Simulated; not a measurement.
# Magnetic state of Fe3S4 (Smythite) from several starts

Does Fe3S4 (Smythite) prefer parallel or opposed moments?

Main program and level: unnamed code; LDA with U = 4.5 eV on Fe d; plane-wave spin-polarised DFT, collinear, default PAW files, self-consistent single point.

### 1. Set-up

It takes space group R-3m (No. 166, trigonal). Conventional cell: a = 3.470 Å, b = 3.470 Å, c = 34.500 Å, α = 90.00°, β = 90.00°, γ = 120.00°. Fe has 6 S at 2.43 Å nearest. Fe has 6 S at 2.42 to 2.50 Å nearest. Nearest to S lie 3 Fe at 2.42 Å. Nearest to S lie 6 Fe at 2.43 to 2.50 Å. Farther neighbours and most contacts between anions are not listed.

### 2. Start 1: ferro +++

The first start has every moment pointing the same way.

Input file input.yaml:

```yaml
crystal:
  lattice:
    - [1.735, 1.001702717, 11.5]
    - [-1.735, 1.001702717, 11.5]
    - [0.0, -2.0034054341, 11.5]
  atoms:
    - { symbol: Fe, position: [0.5, 0.5, 0.5], spin: 4.0 }
    - { symbol: Fe, position: [0.4171, 0.4171, 0.4171], spin: 4.0 }
    - { symbol: Fe, position: [0.5829, 0.5829, 0.5829], spin: 4.0 }
    - { symbol: S, position: [0.2888, 0.2888, 0.2888] }
    - { symbol: S, position: [0.7112, 0.7112, 0.7112] }
    - { symbol: S, position: [0.127, 0.127, 0.127] }
    - { symbol: S, position: [0.873, 0.873, 0.873] }
magnetization:
  spin_polarized: true
kpoints:
  mp_grid: { grid: [10, 10, 10] }
hamiltonian:
  xc: lda
  hubbard:
    sites: [{ species: Fe, l: d, u_eff: 4.5 }]
    projectors: ortho-atomic
scf:
  occupations: { method: fermi_dirac, width: 0.05 }
checkpoint:
  write: ground.run
  compress: false
  write_wavefunctions: false
  write_every: 100000
output:
  write_density: true
  write_potential: true
  elf: true
  volumetric_format: npy
```

Launch:

```
$ dft run input.yaml --threads 4 --pin off --max-ram 8192MiB --backend cpu --events-out ev --progress --plain --runs-dir out
```

Numbers of over 12 decimals in the logs are rounded to 6 here.

Log:

```text
basis.fft_grid_basis auto: the FFT boxes are laid along the combinations [[1, -1, 0], [0, 1, 0], [0, -1, 1]] of the cell's own vectors, 3.470, 11.673 and 3.470 Å long. The dense box has 24×80×24 points. Along the cell's own vectors, as sized, it would have 80×80×80, 11.11 times as many. Of the 12 symmetry operations that the crystal satisfies within crystal.symmetry.tolerance (time reversal apart; of a slab, those th [...]
Engine: dft, aarch64-unknown-linux-gnu
Pseudopotentials: kind: paw
Pseudopotential: Fe, paw, valence charge 16, recommended cutoff 420 eV (normal), Fe.paw
Pseudopotential: S, paw, valence charge 6, recommended cutoff 420 eV (normal), S.paw
Functional definition: SPW92
  exchange = slater_x
  correlation = pw_c
Crystal: 7 atoms, lattice volume = 119.919 Å³
Basis set: ecut = 420 eV, 2325 PW (Γ), FFT grids on a1−a2, a2, −a2+a3
Bands: 51, of which v1, the nominal top of the filled ones, is band 36 counted from 1 (35 counted from 0)
Symmetry: 12 space group operations
Space group: R-3m (ITA 166), of the structure as read, at distance tolerance 4.9e-5 Å
Magnetic group: BNS 166.97 (UNI 1327), of the structure as read, at distance tolerance 4.9e-5 Å
k-points: 116 of 1000
Non-local potential: Fe, projectors of the file, l = 0: 3, l = 1: 2, l = 2: 3, l = 3: 1
Non-local potential: S, projectors of the file, l = 0: 2, l = 1: 2, l = 2: 2
PAW form: soft (Blöchl's): semilocal exchange-correlation on the pseudo side does not see the compensation charge
PAW frozen core: Fe, regenerated for the run's functional, and the local potential with it (the file was generated under x = pbe(κ = 0.804, μ = 0.219515), c = pbe(β = 0.066725))
PAW frozen core: S, regenerated for the run's functional, and the local potential with it (the file was generated under x = pbe(κ = 0.804, μ = 0.219515), c = pbe(β = 0.066725))
PAW one-centre angular grid: Fe, 590 points (default); XC on 64 Gauss nodes
PAW one-centre angular grid: S, 110 points (default); XC on 64 Gauss nodes
Initial density: superposition of atomic densities (chi_scale 0.1, normalization cell, long waves kept (reshape's long-wave potential 0.44 eV rms))
Starting moments: Σ|m| = 12 μB on 3 of 7 sites
Initial wavefunctions: pseudopotential atomic-orbital guess
Functional: x = slater, c = lda
SCF iter   1: F=—  HF=-16730.045141 eV  |F-HF|=—  |Δ(HF+E_count)|=         —  Δρ=5.52e-2 (↑2.04e-2 ↓5.52e-2)  dr2=7.09e0  dr2_m=7.59e-1  M=12.744 μB ∫|m|=12.744 μB  β_m=0.30  ethr=3.10e-3  ⟨swp⟩=7.2  Hψ=47948  notcnv=0  defer=95
preconditioner: auto → Kerker (q_TF=auto, 2.506 Å⁻¹)  [metal: Δε(μ)=0.002 eV  Ē_g=9.757 eV  σ=0.050 eV  W_gap=0.01  n_scr=38 (ndim 8)  ℏωp=23.5 eV  f_vac=0.022  D(μ)=6.37/eV (n_scr^D=58)]
[...]
WARN: an SCF from ferrimagnetic starting moments (-4.00, 4.00, 4.00, 0.00, 0.00, 0.00, 0.00 Bohr magnetons, atom by atom) was not made, by what the run has read of turns of its moments that order reads lower: the deck asks for what bars it, or types moments that do (magnetization.spin_polarized, in the input reference, names some of the keys), or the run goes by scf.lower_state_search: light, the default, which as a rule tries one only behind a close that has lost an order of both signs, or on which an open d or half-filled 4f shell of a PAW file has lost a moment that was set nearer to Hund's than to what is left; [rest of the remark cut]
SCF converged after 24 iterations
Magnetization: 13.0765 μB (42.5382 up, 29.4618 down)
Absolute magnetization: 13.0770 μB (∫|ρ↑−ρ↓|, with the PAW one-centre terms)
Spin contamination: 0.0944 ħ² per cell (⟨S²⟩ above its minimum at these occupations)
Per-site moments (μB) at R_I (Å): [(3.385300, 1.000806), (3.650452, 0.997340), (3.650452, 0.997340), (0.351672, 0.997340), (0.351672, 0.997340), (0.257248, 1.000806), (0.257248, 1.000806)]
Free energy (F): -16730.947113 eV
Harris-Foulkes:  -16730.947113 eV  (|F-HF|=2.69e-8)
Internal energy: -16730.907683 eV  (E = F + TS)
E sigma→0 (E₀):  -16730.927398 eV
Entropy (-TS):   -0.039429 eV (-5.633 meV/atom)
Fermi energy:    9.344586 eV
--- Per-component energies (eV) ---
  E_band       = -1110.463049
  E_kinetic    = 1453.727196
  E_local      = -12131.695706  (includes V_loc(G=0)·N_el)
  E_nonlocal   = 813.285442
  E_hartree    = 5255.235121
  E_xc         = -728.002887
  E_vxc        = -794.726664  (∫ρ·V_xc dr)
  E_hubbard    = 4.804858  (on-site DFT+U / exact-exchange correction)
  E_vhub       = -33.184632  (the Hubbard potential's part of the band-sum identity)
  E_paw        = -6200.815083  (= ΣΔE_a)
  E_vpaw       = -928.343589  (= ΣTr[D̂ρ^β])
  E_aug_tail   = 0.002596  (compensation charges beyond the density's cutoff)
  E_ewald      = -5199.266619
  E_core_change = 1.817397  (= ΣΔE_core)
  E_smearing   = -0.039429  (= −TS)
  E_closure    = -0.000000  (closes the sum)
  Σ components = -16730.947113   (vs F -16730.947113, Δ=0.00e0)
--- Band table (eV; the first three rows and the last of 232) ---
  k-point 0 ↑: bands = [... 32 lower, 5.6107, 6.4857, 7.9030, 7.9030, 8.5864, 8.8121, 8.8121, 9.6514, ... 11 higher]
  k-point 1 ↑: bands = [... 32 lower, 5.7300, 6.5072, 7.4018, 7.7454, 8.1888, 8.6833, 8.7021, 9.1318, ... 11 higher]
  k-point 2 ↑: bands = [... 32 lower, 5.7423, 6.1437, 6.7600, 7.3052, 7.4798, 7.9680, 8.1747, 8.3535, ... 11 higher]
  k-point 115 ↓: bands = [... 32 lower, 9.9178, 10.2259, 10.6539, 10.6539, 10.7644, 10.8330, 10.8330, 11.2719, ... 11 higher]
Occupation matrices written to <dir>
Error: SIGTERM received: cancelled ahead of the end of the searches for a lower state and the checks behind the self-consistent cycle: the result that stood is reported, with what was made of it, and may lie above the state on which the run would have ended. A resume of <dir> goes on from the state saved last, or from a result that was left at `state.next`, and makes the searches and checks that nothing else bars: give the resume the same folder of runs
Name the folder of runs with --runs-dir
```

The job ended after 11 min (4 threads of Arm Neoverse V1, shared host; peak memory 2.9 GiB).

The column dr2 measures how far the density is from self-consistency, as an energy; F and HF (Harris–Foulkes) agree once it is small.

The run was cut off at its time limit.

The program's message: “Error: SIGTERM received: cancelled ahead of the end of the searches for a lower state and the checks behind the self-consistent cycle: the result that stood is reported, with what was made of it, and …”

### 3. Start 2: ferri +−−

Opposed moments come next; the k mesh has the same density, so that energies compare.

input.yaml, the sections that differ from step 2:

```yaml
crystal:
  lattice:
    - [1.735, 1.001702717, 11.5]
    - [-1.735, 1.001702717, 11.5]
    - [0.0, -2.0034054341, 11.5]
  atoms:
    - { symbol: Fe, position: [0.5, 0.5, 0.5], spin: 4.0 }
    - { symbol: Fe, position: [0.4171, 0.4171, 0.4171], spin: -4.0 }
    - { symbol: Fe, position: [0.5829, 0.5829, 0.5829], spin: -4.0 }
    - { symbol: S, position: [0.2888, 0.2888, 0.2888] }
    - { symbol: S, position: [0.7112, 0.7112, 0.7112] }
    - { symbol: S, position: [0.127, 0.127, 0.127] }
    - { symbol: S, position: [0.873, 0.873, 0.873] }
# magnetization, kpoints, hamiltonian, scf, checkpoint: as in step 2
# output: removed
```

Log:

```text
[...]
Crystal: 7 atoms, lattice volume = 119.919 Å³
Basis set: ecut = 420 eV, 2325 PW (Γ), FFT grids on a1−a3, a2−a3, a3
Bands: 51, of which v1, the nominal top of the filled ones, is band 36 counted from 1 (35 counted from 0)
Symmetry: 12 space group operations
[...]
k-points: 116 of 1000
[...]
Starting moments: Σ|m| = 12 μB on 3 of 7 sites
[...]
SCF iter   1: F=—  HF=-16730.342665 eV  |F-HF|=—  |Δ(HF+E_count)|=         —  Δρ=5.38e-2 (↑5.38e-2 ↓3.96e-2)  dr2=8.07e0  dr2_m=1.07e0  M=-5.809 μB ∫|m|=12.090 μB  β_m=0.30  ethr=3.10e-3  ⟨swp⟩=6.8  Hψ=48155  notcnv=0  defer=118
[...]
SCF iter  22: F=-16731.554408 eV  HF=-16731.554408 eV  |F-HF|=5.43e-9  |Δ(HF+E_count)|=  6.91e-10  Δρ=1.03e-6 (↑1.03e-6 ↓9.00e-7)  dr2=6.96e-9  dr2_m=2.28e-10  M=-5.710 μB ∫|m|=12.255 μB  ethr=6.37e-11  ⟨swp⟩=1.0  Hψ=26335  notcnv=0
SCF 1 converged in 22 iterations: F = -16731.554408 eV  dr2 = 6.96e-9
[...]
Symmetry: 4 space group operations
k-points: 282 of 1000
[...]
iter 1 solved again at ethr=9.66e-12 eV; its pass at ethr=1.39e-6 eV (dr2=6.95e-9 eV) is discarded
[...]
SCF iter   5: F=-16731.554408 eV  HF=-16731.554408 eV  |F-HF|=2.68e-8  |Δ(HF+E_count)|=   8.42e-9  Δρ=9.78e-7 (↑7.64e-7 ↓9.78e-7)  dr2=2.88e-8  dr2_m=1.54e-10  M=-5.710 μB ∫|m|=12.255 μB  ethr=9.64e-12  ⟨swp⟩=1.0  Hψ=67819  notcnv=0
SCF 2 converged in 5 iterations: F = -16731.554408 eV  dr2 = 2.88e-8
SCF converged after 22 iterations
an eigenvalue changed by more than its tolerance at an iteration that met the thresholds in force, so the SCF went on 1 time: the last check found none over its tolerance
Magnetization: -5.7098 μB (33.1451 up, 38.8549 down)
Absolute magnetization: 12.2552 μB (∫|ρ↑−ρ↓|, with the PAW one-centre terms)
[...]
Per-site moments (μB) at R_I (Å): [(3.140818, 1.000806), (-3.635854, 0.997340), (-3.635854, 0.997340), (-0.365375, 0.997340), (-0.365375, 0.997340), (-0.087307, 1.000806), (-0.087307, 1.000806)]
Free energy (F): -16731.554408 eV
[...]
Internal energy: -16731.533245 eV  (E = F + TS)
E sigma→0 (E₀):  -16731.543826 eV
Entropy (-TS):   -0.021164 eV (-3.023 meV/atom)
Fermi energy:    9.474977 eV
[...]
Occupation matrices written to <dir>
```

Run time: 97 s. Hardware: 4 threads; peak memory 2.6 GiB.

Site moment by atom:

```csv
atom,site moment (μB)
Fe1,3.14
Fe2,-3.64
Fe3,-3.64
S4,-0.37
S5,-0.37
S6,-0.09
S7,-0.09
```

The run ends ferrimagnetic, with moments up to 3.64 μB.

### 4. Run 3 (antiferro q=(0,0,1/2) +−+−−+)

Wavevectors q are in fractions of the reciprocal vectors of the first cell as typed.

To compare like with like, the orbital state of the lowest run so far is carried over.

The cell is doubled to 14 atoms to hold this order.

Input file input.yaml:

```yaml
crystal:
  lattice:
    - [1.735, 1.001702717, 11.5]
    - [-1.735, 1.001702717, 11.5]
    - [0.0, -4.0068108682, 23.0]
  atoms:
    - { symbol: Fe, position: [0.5, 0.5, 0.25], spin: 4.0 }
    - { symbol: Fe, position: [0.5, 0.5, 0.75], spin: -4.0 }
    - { symbol: Fe, position: [0.4171, 0.4171, 0.20855], spin: 4.0 }
    - { symbol: Fe, position: [0.4171, 0.4171, 0.70855], spin: -4.0 }
    - { symbol: Fe, position: [0.5829, 0.5829, 0.29145], spin: -4.0 }
    - { symbol: Fe, position: [0.5829, 0.5829, 0.79145], spin: 4.0 }
    - { symbol: S, position: [0.2888, 0.2888, 0.1444] }
    - { symbol: S, position: [0.2888, 0.2888, 0.6444] }
    - { symbol: S, position: [0.7112, 0.7112, 0.3556] }
    - { symbol: S, position: [0.7112, 0.7112, 0.8556] }
    - { symbol: S, position: [0.127, 0.127, 0.0635] }
    - { symbol: S, position: [0.127, 0.127, 0.5635] }
    - { symbol: S, position: [0.873, 0.873, 0.4365] }
    - { symbol: S, position: [0.873, 0.873, 0.9365] }
magnetization:
  spin_polarized: true
kpoints:
  mp_grid: { grid: [10, 10, 5] }
hamiltonian:
  xc: lda
  hubbard:
    occupation_matrices:
      a0_more:
        matrix:
          - [0.9754, 0.0, 0.0, 0.0, 0.0]
          - [0.0, 0.9773, 0.0, 0.0, -0.0083]
          - [0.0, 0.0, 0.9773, -0.0083, 0.0]
          - [0.0, 0.0, -0.0083, 0.9881, 0.0]
          - [0.0, -0.0083, 0.0, 0.0, 0.9881]
      a0_less:
        matrix:
          - [0.9581, 0.0, 0.0, 0.0, 0.0]
          - [0.0, 0.1954, 0.0, 0.0, 0.1091]
          - [0.0, 0.0, 0.1954, 0.1091, 0.0]
          - [0.0, 0.0, 0.1091, 0.1669, 0.0]
          - [0.0, 0.1091, 0.0, 0.0, 0.1669]
      a1_more:
        matrix:
          - [0.9977, 0.0, 0.0, 0.0, 0.0]
          - [0.0, 0.9912, 0.0, 0.0, 0.0045]
          - [0.0, 0.0, 0.9912, 0.0045, 0.0]
          - [0.0, 0.0, 0.0045, 0.9942, 0.0]
          - [0.0, 0.0045, 0.0, 0.0, 0.9942]
      a1_less:
        matrix:
          - [0.0851, 0.0, 0.0, 0.0, 0.0]
          - [0.0, 0.3954, 0.0, 0.0, -0.2017]
          - [0.0, 0.0, 0.3954, -0.2017, 0.0]
          - [0.0, 0.0, -0.2017, 0.2158, 0.0]
          - [0.0, -0.2017, 0.0, 0.0, 0.2158]
      a2_more:
        matrix:
          - [0.9977, 0.0, 0.0, 0.0, 0.0]
          - [0.0, 0.9912, 0.0, 0.0, 0.0045]
          - [0.0, 0.0, 0.9912, 0.0045, 0.0]
          - [0.0, 0.0, 0.0045, 0.9942, 0.0]
          - [0.0, 0.0045, 0.0, 0.0, 0.9942]
      a2_less:
        matrix:
          - [0.0851, 0.0, 0.0, 0.0, 0.0]
          - [0.0, 0.3954, 0.0, 0.0, -0.2017]
          - [0.0, 0.0, 0.3954, -0.2017, 0.0]
          - [0.0, 0.0, -0.2017, 0.2158, 0.0]
          - [0.0, -0.2017, 0.0, 0.0, 0.2158]
    sites:
      - { site: 0, l: d, u_eff: 4.5, starting_ns: [{ spin: up, occupation_matrix: a0_more }, { spin: down, occupation_matrix: a0_less }] }
      - { site: 1, l: d, u_eff: 4.5, starting_ns: [{ spin: up, occupation_matrix: a0_less }, { spin: down, occupation_matrix: a0_more }] }
      - { site: 2, l: d, u_eff: 4.5, starting_ns: [{ spin: up, occupation_matrix: a1_more }, { spin: down, occupation_matrix: a1_less }] }
      - { site: 3, l: d, u_eff: 4.5, starting_ns: [{ spin: up, occupation_matrix: a1_less }, { spin: down, occupation_matrix: a1_more }] }
      - { site: 4, l: d, u_eff: 4.5, starting_ns: [{ spin: up, occupation_matrix: a2_less }, { spin: down, occupation_matrix: a2_more }] }
      - { site: 5, l: d, u_eff: 4.5, starting_ns: [{ spin: up, occupation_matrix: a2_more }, { spin: down, occupation_matrix: a2_less }] }
    projectors: ortho-atomic
scf:
  occupations: { method: fermi_dirac, width: 0.05 }
  lower_state_search: "off"
checkpoint:
  write: ground.run
  compress: false
  write_wavefunctions: false
  write_every: 100000
```

Log:

```text
[...]
Crystal: 14 atoms, lattice volume = 239.838 Å³
Basis set: ecut = 420 eV, 4673 PW (Γ)
Bands: 101, of which v1, the nominal top of the filled ones, is band 72 counted from 1 (71 counted from 0)
Symmetry: 2 space group operations
[...]
k-points: 141 of 500 (time reversal used)
[...]
Starting moments: Σ|m| = 24 μB on 6 of 14 sites
[...]
electrons in the specified blocks: 38.2818 specified, 38.2076 found
  site 5 (l=d) ↓: largest change of an orbital's occupation 0.0513; electrons 1.3075 specified, 1.3143 found; spectral distance 0.0605
  site 4 (l=d) ↑: largest change of an orbital's occupation 0.0513; electrons 1.3075 specified, 1.3143 found; spectral distance 0.0605
[...]
and 4 further, of a largest change up to 0.0020
Occupation matrices written to <dir>
[key lines of the parts left out:]
SCF converged after 19 iterations
Magnetization: 0.0000 μB (72.0000 up, 72.0000 down)
Free energy (F): -33462.948469 eV
Fermi energy:    9.438300 eV
```

It took 3.7 min on 4 threads; peak memory 4.8 GiB; 15 min of CPU time.

Site moment by atom:

```csv
atom,site moment (μB)
Fe1,3.26
Fe2,-3.26
Fe3,3.62
Fe4,-3.62
Fe5,-3.63
Fe6,3.63
S7,-0.12
S8,0.12
S9,0.13
S10,-0.13
S11,0.08
S12,-0.08
S13,-0.03
S14,0.03
```

The run ends antiferromagnetic, with moments up to 3.63 μB.

[end of part 1 of 2]

[Logs and program files are shortened in this print: banners, set-up blocks, solver, clock and traceback lines can be left out without a mark of their own.]

[Logs are printed without paths, hosts, clocks, repeated set-up lines and the standing remarks that a program may print on its own settings, such as how far it seeks lower states.]

[Hosts, paths, dates, database ids (printed as entryN), source tags and the programs' standing remarks are cut or masked in the printed files.]

[Where a cell is said to come from a database of computed structures, the database is the Materials Project.]
